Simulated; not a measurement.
# LaSi2Pt2 (P4/nmm): electron–phonon coupling and resistivity, part 3 of 4

Aim: how strongly do electrons couple to phonons in LaSi2Pt2 (P4/nmm), and what resistivity does that give?

DFT PBEsol, scalar-relativistic, plane waves, PAW; PAW set soft_1.

So far. Step 4 (Relaxing tightly for phonons): The largest force is now 3.8e-4 eV/Å and the largest stress component 0.0036 GPa, small enough for phonons. Step 5 (Phonons by linear response: q 2×2×1, k 4×4×2): Among the solved wavevectors the lowest mode, translations apart, is 51.2 cm⁻¹, so these are real on this k mesh. The relaxed cell has a = 4.274, c = 9.800 Å (conventional setting).

### 6. Coupling and resistivity: q 2×2×1, k 4×4×2, scattering 8×8×8

A first run on coarse meshes.

Contents of input.yaml:

```yaml
crystal:
  lattice:
    - [4.2736381354, 0.0, 0.0]
    - [0.0, 4.2736381354, 0.0]
    - [0.0, 0.0, 9.800409628]
  atoms:
    - { symbol: La, position: [0.0, 0.5, 0.2551848463] }
    - { symbol: La, position: [0.5, 0.0, 0.7448151537] }
    - { symbol: Si, position: [0.0, 0.0, 0.5] }
    - { symbol: Si, position: [0.5, 0.5, 0.5] }
    - { symbol: Si, position: [0.0, 0.5, 0.8704029904] }
    - { symbol: Si, position: [0.5, 0.0, 0.1295970096] }
    - { symbol: Pt, position: [0.0, 0.0, 0.0] }
    - { symbol: Pt, position: [0.5, 0.5, 0.0] }
    - { symbol: Pt, position: [0.0, 0.5, 0.6205868796] }
    - { symbol: Pt, position: [0.5, 0.0, 0.3794131204] }
kpoints:
  mp_grid: { grid: [4, 4, 2] }
hamiltonian:
  xc: pbesol
  pseudopotentials: { kind: paw, paw: { folder: soft_1 }, xc_functional: pbe }
scf:
  occupations: { method: methfessel_paxton, width: 0.2 }
output:
  eigenvalues: true
phonons:
  method: dfpt
  qmesh: [2, 2, 1]
  temperatures: { t_max: 1000, t_step: 50 }
  qpath:
    path:
      - [[0.0, 0.0, 0.0], [0.0, 0.5, 0.0], [0.5, 0.5, 0.0], [0.0, 0.0, 0.0], [0.0, 0.0, 0.5], [0.0, 0.5, 0.5], [0.5, 0.5, 0.5], [0.0, 0.0, 0.5]]
      - [[0.0, 0.5, 0.0], [0.0, 0.5, 0.5]]
      - [[0.5, 0.5, 0.0], [0.5, 0.5, 0.5]]
    npoints: 10
  electrical_resistivity:
    mesh: [8, 8, 8]
    temperatures: [20.0, 50.0, 80.0, 100.0, 150.0, 200.0, 273.0, 300.0, 400.0, 500.0, 600.0, 800.0]
  superconductivity: { mesh: [8, 8, 8], eliashberg_equations: false }
  electron_occupations: "off"
```

Started as:

```
$ dft run input.yaml --threads 8 --pin off --max-ram 20480MiB --backend cpu --events-out ev --progress --plain --runs-dir out
```

Numbers of over 12 decimals in the logs are rounded to 6 here.

The log of the run:

```text
[...]
Crystal: 10 atoms, lattice volume = 178.995 Å³
Basis set: ecut = 420 eV, 3481 PW (Γ), exchange–correlation on 60×60×144 points (8 copies of the dense FFT grid, shifted against one another)
Bands: 66, of which v1, the nominal top of the filled ones, is band 55 counted from 1 (54 counted from 0)
Symmetry: 16 space group operations
k-points: 12 of 32
[...]
SCF iter   1: F=—  HF=-64390.400454 eV  |F-HF|=—  |Δ(HF+E_count)|=         —  Δρ=3.74e-1  dr2=6.13e2  ethr=3.10e-3  ⟨swp⟩=5.9  Hψ=6278  notcnv=0
[...]
SCF iter  18: F=-64362.126316 eV  HF=-64362.126316 eV  |F-HF|=7.28e-12  |Δ(HF+E_count)|=    0.00e0  S|Δr|=    0.00e0  Δρ=3.45e-8  dr2=4.89e-12  ethr=1.00e-12  ⟨swp⟩=13.4  Hψ=5723  notcnv=0
SCF 1 converged in 18 iterations: F = -64362.126316 eV  dr2 = 4.89e-12
[...]
Bands: 77, of which v1, the nominal top of the filled ones, is band 55 counted from 1 (54 counted from 0)
SCF iter   1: F=—  HF=-64390.400454 eV  |F-HF|=—  |Δ(HF+E_count)|=         —  Δρ=3.74e-1  dr2=6.13e2  ethr=3.10e-3  ⟨swp⟩=5.9  Hψ=3562  notcnv=0
[...]
SCF iter  18: F=-64362.126316 eV  HF=-64362.126316 eV  |F-HF|=7.28e-12  |Δ(HF+E_count)|=    0.00e0  S|Δr|=    0.00e0  Δρ=3.46e-8  dr2=4.93e-12  ethr=1.00e-12  ⟨swp⟩=3.0  Hψ=2282  notcnv=0
SCF 2 converged in 18 iterations: F = -64362.126316 eV  dr2 = 4.93e-12
[...]
SCF converged after 18 iterations
[...]
Free energy (F): -64362.126316 eV
[...]
Internal energy: -64362.129471 eV  (E = F + TS)
E sigma→0 (E₀):  -64362.127105 eV
Entropy (-TS):   0.003154 eV (0.315 meV/atom)
Fermi energy:    15.674095 eV
[...]
--- Band table (eV; the first three rows and the last of 12) ---
  k-point 0: bands = [... 51 lower, 14.9329, 14.9329, 16.0871, 16.4808, 16.7027, 17.3287, 17.3287, 17.6634, ... 18 higher]
  k-point 1: bands = [... 51 lower, 14.7833, 15.1995, 15.9667, 16.2173, 16.5583, 16.6709, 17.6214, 17.8066, ... 18 higher]
  k-point 2: bands = [... 51 lower, 14.7534, 15.0450, 15.9326, 16.4581, 16.4721, 16.9773, 17.5053, 17.7419, ... 18 higher]
  k-point 11: bands = [... 51 lower, 13.9286, 14.0256, 14.0256, 14.4556, 14.4556, 14.9879, 14.9879, 18.1238, ... 18 higher]
[...]
ASR residual: 3.036e-5 → 0.000e0 eV/Å²; symmetrization residual: 4.029e-7 eV/Å²
[...]
--- Phonons (arbitrary-q DFPT): 3 irreducible q on the 2×2×1 mesh ---
[...]
interpolated dispersion: 93 rows × 30 modes
[...]
--- Electrical resistivity: potentials and phonons of a 2×2×1 supercell ---
  scattering by harmonic phonons alone, with no dipole-dipole term; scattering by other electrons, impurities, surfaces and spin disorder is left out, and so is spin–orbit coupling
  the resistivity is that of a variational response, whose dependence on the energy is improved iteratively
  at the Fermi level of each mesh (of a tensor a third of its trace):
           mesh   spin    states/(eV spin)  plasma energy (eV)         λ      λ_tr    ħω_log (meV)
          8×8×8                     2.7937              4.5976    0.6285    0.7059          13.185
          4×4×4                     2.3852              4.7522    0.5449    0.6213          12.919
  resistivity on the deck's mesh, µΩ·cm:
     T (K)       trace/3  mesh converged            xx            yy            zz    lowest order   relaxation time
     20.00     1.7674e-1              no     1.1508e-1     1.1508e-1     3.0007e-1       3.6876e-1         1.8396e-1
     50.00      3.3473e0              no      2.1971e0      2.1971e0      5.6476e0        4.2123e0          3.2674e0
     80.00      8.0589e0              no      5.1992e0      5.1992e0      1.3778e1        9.1949e0          7.8019e0
    100.00      1.1448e1              no      7.3227e0      7.3227e0      1.9700e1        1.2736e1          1.1071e1
    150.00      2.0309e1              no      1.2807e1      1.2807e1      3.5312e1        2.1883e1          1.9637e1
    200.00      2.9216e1              no      1.8274e1      1.8274e1      5.1098e1        3.1049e1          2.8259e1
    273.00      4.1960e1              no      2.6054e1      2.6054e1      7.3772e1        4.4230e1          4.0599e1
    300.00      4.6599e1              no      2.8875e1      2.8875e1      8.2046e1        4.9047e1          4.5089e1
    400.00      6.3514e1              no      3.9114e1      3.9114e1      1.1231e2        6.6688e1          6.1455e1
    500.00      8.0120e1              no      4.9080e1      4.9080e1      1.4220e2        8.4106e1          7.7515e1
    600.00      9.6500e1              no      5.8815e1      5.8815e1      1.7187e2        1.0138e2          9.3347e1
    800.00      1.2871e2              no      7.7645e1      7.7645e1      2.3083e2        1.3565e2          1.2447e2
  mean free path at 20 K (of a tensor a third of its trace): 1200 nm by what each carries, 875 by the Fermi surface alone
  Hall coefficient in a weak field at 20 K (a third of the trace): -2.096e-11 m³/C (how far it moves between the two finest meshes is not known); by each state's relaxation time: -2.117e-11 m³/C; by a constant relaxation time: -1.231e-11 m³/C
[...]
the resistivity times a path that all electrons share, by the Fermi surface of the deck's mesh alone (a third of the trace): 1.596e-15 Ω·m²
  not converged in the mesh (λ; λ_tr; the resistivity at 20 K by 42.97 %; the resistivity at 50 K by 40.63 %; the resistivity at 80 K by 39.99 %; the resistivity at 100 K by 39.75 %; the resistivity at 150 K by 39.40 %; the resistivity at 200 K by 39.29 %; the resistivity at 273 K by 39.30 %; the resistivity at 300 K by 39.31 %; the resistivity at 400 K by 39.35 %; the resistivity at 500 K by 39.34 %; the resistivity [...]
  vibrations of 4 cells: unjudged by the run; compare a larger repeat
  the changes of the potential over all sites missed a rigid shift's by 0.00 % (the site terms' by 0.03 %)
  between the force constants' wavevectors the phonons are obtained by Fourier interpolation alone: phonons.electron_occupations is off
--- Superconductivity: potentials and phonons of a 2×2×1 supercell ---
  pairing by harmonic phonons, in the closed forms alone; spin fluctuations are left out, and so is spin–orbit coupling
           mesh         λ    ħω_log (meV)  μ* declared at (meV)
          8×8×8    0.6285          13.185               19.735
          4×4×4    0.5449          12.919               19.441
  λ by the species' shares of the modes' patterns: La 0.0977, Si 0.1578, Pt 0.3730
  transition temperature on the deck's mesh (K), isotropic and anisotropic, restricted to the Fermi surface (FSR) and over the full bandwidth (FBW), and the last with the density of states resolved in a narrower window:
        μ*   McMillan   Allen–Dynes      iso. FSR      iso. FBW    aniso. FSR    aniso. FBW  narrow window
      0.08      4.827         5.019             -             -             -             -              -
      0.10      4.008         4.152             -             -             -             -              -
      0.12      3.254         3.360             -             -             -             -              -
      0.13      2.904         2.995             -             -             -             -              -
      0.14      2.573         2.650             -             -             -             -              -
      0.16      1.970         2.024             -             -             -             -              -
      0.20      1.017         1.041             -             -             -             -              -
  not judged without the Eliashberg equations: between neighbouring meshes, the two finest first, λ moves by 13.29 %
  vibrations of 4 cells: unjudged by the run; compare a larger repeat
[...]
```

Wall time 5.9 min (8 threads of Arm Neoverse V1, shared host); peak memory 4.6 GiB; 40 min of CPU time.

This step gave:

```
resistivity at 300 K                 : 46.6 μΩ cm, mean of the axes
coupling constant λ                  : 0.6285
density of states at the Fermi level : 2.794 states/eV a spin and cell
log mean phonon energy ħω_log        : 13.18 meV
transport coupling constant λ_tr     : 0.7683, 0.7683, 0.5811 (xx, yy, zz)
Drude plasma energy                  : 5.259, 5.259, 2.846 eV (xx, yy, zz)
resistivity times mean free path     : 9.599, 9.599, 28.68 × 10⁻¹⁶ Ω m² (xx, yy, zz)
second-moment phonon energy ħω₂      : 19.73 meV
```

Phonon-limited, linearised Boltzmann equation on a 8x8x8 mesh. Table of resistivity by temperature; values in μΩ cm:

```
temperature (K)  along x  along z
             20    0.115    0.300
             50     2.20     5.65
             80     5.20     13.8
            100     7.32     19.7
            150     12.8     35.3
            200     18.3     51.1
            273     26.1     73.8
            300     28.9     82.0
            400     39.1      112
            500     49.1      142
            600     58.8      172
            800     77.7      231
```

Some states were left unconverged by the eigensolver. By its own test the run is not converged in the mesh. λ = 0.628 and 46.6 μΩ cm at 300 K. The run's own test puts 39 % between its two finest meshes on the component of the resistivity at 300 K that moves most, so it is not converged. By the run's own test λ moves by 13 % between its two finest scattering meshes.

### 7. Electron–phonon run: q 2×2×1, k 6×6×2, scattering 8×8×8

The next rung changes the k mesh of the density and its response.

Edit input.yaml of step 6 so:

```diff
@@ -17,3 +17,3 @@
 kpoints:
-  mp_grid: { grid: [4, 4, 2] }
+  mp_grid: { grid: [6, 6, 2] }
 hamiltonian:
@@ -38,3 +38,2 @@
     temperatures: [20.0, 50.0, 80.0, 100.0, 150.0, 200.0, 273.0, 300.0, 400.0, 500.0, 600.0, 800.0]
-  superconductivity: { mesh: [8, 8, 8], eliashberg_equations: false }
-  electron_occupations: "off"
+  superconductivity: { mesh: [8, 8, 8] }
```

The log of the run:

```text
[...]
Crystal: 10 atoms, lattice volume = 178.995 Å³
Basis set: ecut = 420 eV, 3481 PW (Γ), exchange–correlation on 60×60×144 points (8 copies of the dense FFT grid, shifted against one another)
Bands: 66, of which v1, the nominal top of the filled ones, is band 55 counted from 1 (54 counted from 0)
Symmetry: 16 space group operations
k-points: 20 of 72
[...]
SCF iter   1: F=—  HF=-64390.363311 eV  |F-HF|=—  |Δ(HF+E_count)|=         —  Δρ=3.77e-1  dr2=6.20e2  ethr=3.10e-3  ⟨swp⟩=6.0  Hψ=10463  notcnv=0
[...]
SCF iter  18: F=-64362.062741 eV  HF=-64362.062741 eV  |F-HF|=0.00e0  |Δ(HF+E_count)|=  1.46e-11  S|Δr|=    0.00e0  Δρ=1.23e-8  dr2=2.93e-13  ethr=1.00e-12  ⟨swp⟩=13.8  Hψ=9348  notcnv=0
SCF 1 converged in 18 iterations: F = -64362.062741 eV  dr2 = 2.93e-13
[...]
Bands: 77, of which v1, the nominal top of the filled ones, is band 55 counted from 1 (54 counted from 0)
SCF iter   1: F=—  HF=-64390.363311 eV  |F-HF|=—  |Δ(HF+E_count)|=         —  Δρ=3.77e-1  dr2=6.20e2  ethr=3.10e-3  ⟨swp⟩=6.0  Hψ=5969  notcnv=0
[...]
SCF iter  18: F=-64362.062741 eV  HF=-64362.062741 eV  |F-HF|=1.46e-11  |Δ(HF+E_count)|=  1.46e-11  S|Δr|=    0.00e0  Δρ=1.21e-8  dr2=2.99e-13  ethr=1.00e-12  ⟨swp⟩=3.1  Hψ=3208  notcnv=0
SCF 2 converged in 18 iterations: F = -64362.062741 eV  dr2 = 2.99e-13
[...]
SCF converged after 18 iterations
[...]
Free energy (F): -64362.062741 eV
[...]
Internal energy: -64362.057399 eV  (E = F + TS)
E sigma→0 (E₀):  -64362.061406 eV
Entropy (-TS):   -0.005342 eV (-0.534 meV/atom)
Fermi energy:    15.741323 eV
Step filling:    the computed levels leave a gap of 0.0000 eV = 0.0 smearing widths at the electron count; against every level under it full and every level over it empty, smearing changes F+E_penalty+E_count by -1.245 meV and its σ→0 estimate by +0.090 meV
[...]
--- Band table (eV; the first three rows and the last of 20) ---
  k-point 0: bands = [... 51 lower, 14.8396, 14.8396, 16.0682, 16.4588, 16.7058, 17.3025, 17.3025, 17.5915, ... 18 higher]
  k-point 1: bands = [... 51 lower, 14.7145, 15.2417, 15.9525, 16.1944, 16.5405, 16.6550, 17.5529, 17.7519, ... 18 higher]
  k-point 2: bands = [... 51 lower, 14.7654, 15.5538, 15.5954, 16.8514, 16.8854, 16.9002, 17.1399, 17.5324, ... 18 higher]
  k-point 19: bands = [... 51 lower, 13.8161, 13.9952, 13.9952, 14.5330, 14.5330, 15.2353, 15.2353, 18.0939, ... 18 higher]
[...]
ASR residual: 4.942e-6 → 0.000e0 eV/Å²; symmetrization residual: 1.147e-6 eV/Å²
[...]
--- Phonons (arbitrary-q DFPT): 3 irreducible q on the 2×2×1 mesh ---
[...]
q = [0.0000, -0.5000, 0.0000] (star 2, 15 solved perturbations on 32 of 72 k-point pairs; hermiticity 1.88e-7, symmetrization 6.97e-14): 28.85 28.85 59.31 59.31 76.87 76.87 84.41 84.41 89.88 89.88 117.15 117.15 119.63 119.63 128.28 128.28 136.55 136.55 267.13 267.13 279.87 279.87 301.25 301.25 314.47 314.47 328.38 328.38 338.44 338.44
[...]
interpolated dispersion: 93 rows × 30 modes
[...]
--- Electrical resistivity: potentials and phonons of a 2×2×1 supercell ---
[...]
at the Fermi level of each mesh (of a tensor a third of its trace):
[...]
8×8×8                     3.0631              4.5596    0.8626    0.9878          10.110
          4×4×4                     2.3377              4.3832    0.7268    0.8528           9.231
  resistivity on the deck's mesh, µΩ·cm:
[...]
20.00     4.7405e-1              no     3.4746e-1     3.4746e-1     7.2724e-1        1.0340e0         4.9207e-1
     50.00      4.9027e0              no      3.5259e0      3.5259e0      7.6563e0        6.6208e0          4.8542e0
     80.00      1.0697e1              no      7.6085e0      7.6085e0      1.6873e1        1.3097e1          1.0471e1
    100.00      1.4797e1              no      1.0468e1      1.0468e1      2.3453e1        1.7606e1          1.4446e1
    150.00      2.5397e1              no      1.7790e1      1.7790e1      4.0612e1        2.9131e1          2.4732e1
    200.00      3.5981e1              no      2.5022e1      2.5022e1      5.7898e1        4.0647e1          3.5013e1
    273.00      5.1105e1              no      3.5247e1      3.5247e1      8.2822e1        5.7264e1          4.9716e1
    300.00      5.6617e1              no      3.8941e1      3.8941e1      9.1969e1        6.3366e1          5.5076e1
    400.00      7.6794e1              no      5.2313e1      5.2313e1      1.2576e2        8.5863e1          7.4701e1
    500.00      9.6758e1              no      6.5309e1      6.5309e1      1.5966e2        1.0832e2          9.4120e1
    600.00      1.1659e2              no      7.7999e1      7.7999e1      1.9377e2        1.3078e2          1.1341e2
    800.00      1.5579e2              no      1.0258e2      1.0258e2      2.6221e2        1.7566e2          1.5157e2
[...]
vibrations of 4 cells: unjudged by the run; compare a larger repeat
[...]
--- Superconductivity: potentials and phonons of a 2×2×1 supercell ---
           mesh         λ    ħω_log (meV)  μ* declared at (meV)
          8×8×8    0.8626          10.110               17.370
          4×4×4    0.7268           9.231               16.260
  λ by the species' shares of the modes' patterns: La 0.1116, Si 0.1831, Pt 0.5679
  with the Fermi level up to 43.9 meV (the hardest mode) off, states and modes as they are: density of states 2.8290 to 3.0701 /eV of one spin and cell, λ 0.8209 to 0.8640
[...]
0.08      7.130         7.621         6.814         6.821         7.294         7.315          7.302
      0.10      6.366         6.759         5.901         5.908         6.490         6.511          6.502
      0.12      5.626         5.940         5.067         5.069         5.779         5.796          5.792
      0.13      5.266         5.546         4.679         4.677         5.457         5.472          5.470
      0.14      4.914         5.164         4.310         4.303         5.157         5.168          5.169
      0.16      4.234         4.432         3.628         3.611         4.621         4.624          4.630
      0.20      2.993         3.112         2.483         2.443         3.778         3.768          3.781
  isotope coefficients −∂ln Tc/∂ln M under μ* = 0.13, the force constants as they are, of the isotropic transitions restricted to the Fermi surface and over the full bandwidth: La 0.055 and 0.055, Si 0.011 and 0.012, Pt 0.365 and 0.365
  gaps at the Fermi level over the full bandwidth under μ* = 0.1, 1.628 K: 0.678 to 1.662 meV
[...]
not converged in the mesh (λ, the transition temperature): between neighbouring meshes, the two finest first, λ moves by 15.74 % and the anisotropic transition temperature over the full bandwidth at μ* = 0.13 by 17.65 %; converged means that the two finest part by at most 2.00 % and 5.00 %
  vibrations of 4 cells: unjudged by the run; compare a larger repeat
[...]
```

The job ended after 27 min (8 threads; peak memory 14 GiB).

This step gave:

| Property | Result |
| --- | --- |
| zero point energy | 0.3328 eV/cell |
| highest frequency, solved or plainly interpolated | 354 cm⁻¹ |
| Debye temperature (second moment) | 387 K |
| resistivity at 300 K | 56.62 μΩ cm, mean of the axes |
| coupling constant λ | 0.8626 |
| density of states at the Fermi level | 3.063 states/eV a spin and cell |
| log mean phonon energy ħω_log | 10.11 meV |
| transport coupling constant λ_tr | 1.096, 1.096, 0.7718 (xx, yy, zz) |
| Drude plasma energy | 5.137, 5.137, 3.096 eV (xx, yy, zz) |
| resistivity times mean free path | 9.741, 9.741, 22.23 × 10⁻¹⁶ Ω m² (xx, yy, zz) |
| second-moment phonon energy ħω₂ | 17.37 meV |

Solved on the 2×2×1 mesh alone; all other wavevectors are interpolated, and an axis with one point has no dispersion of its own. The phonon branches at the labelled points (cm⁻¹):

```
    point  branch 1  branch 2  branch 3  branch 4  branch 27  branch 28  branch 29  branch 30
        Γ         0         0         0        58        338        338        341        347
  halfway        23        42        47        63        330        332        341        342
        X        29        29        59        59        328        328        338        338
  halfway        54        54        70        70        327        327        334        334
        M        71        71        73        73        319        319        334        334
  halfway        44        51        60        66        323        331        334        340
        Γ         0         0         0        58        338        338        341        347
  halfway        23        23        38        58        334        338        338        352
        Z        44        44        46        46        328        338        338        354
  halfway        42        46        46        53        329        330        336        348
        R        34        34        58        58        329        329        338        338
  halfway        54        54        70        70        327        327        334        334
        A        71        71        81        81        320        320        334        334
  halfway        44        54        54        60        322        327        335        342
        Z        44        44        46        46        328        338        338        354
jump to X        29        29        59        59        328        328        338        338
  halfway        32        32        59        59        329        329        338        338
        R        34        34        58        58        329        329        338        338
jump to M        71        71        73        73        319        319        334        334
  halfway        71        71        76        76        320        320        334        334
        A        71        71        81        81        320        320        334        334
```

[end of part 3 of 4]

[Logs are printed without paths, hosts, clocks, repeated set-up lines and the standing remarks that a program may print on its own settings, such as how far it seeks lower states.]

[Hosts, paths, dates, database ids (printed as entryN), source tags and the programs' standing remarks are cut or masked in the printed files.]
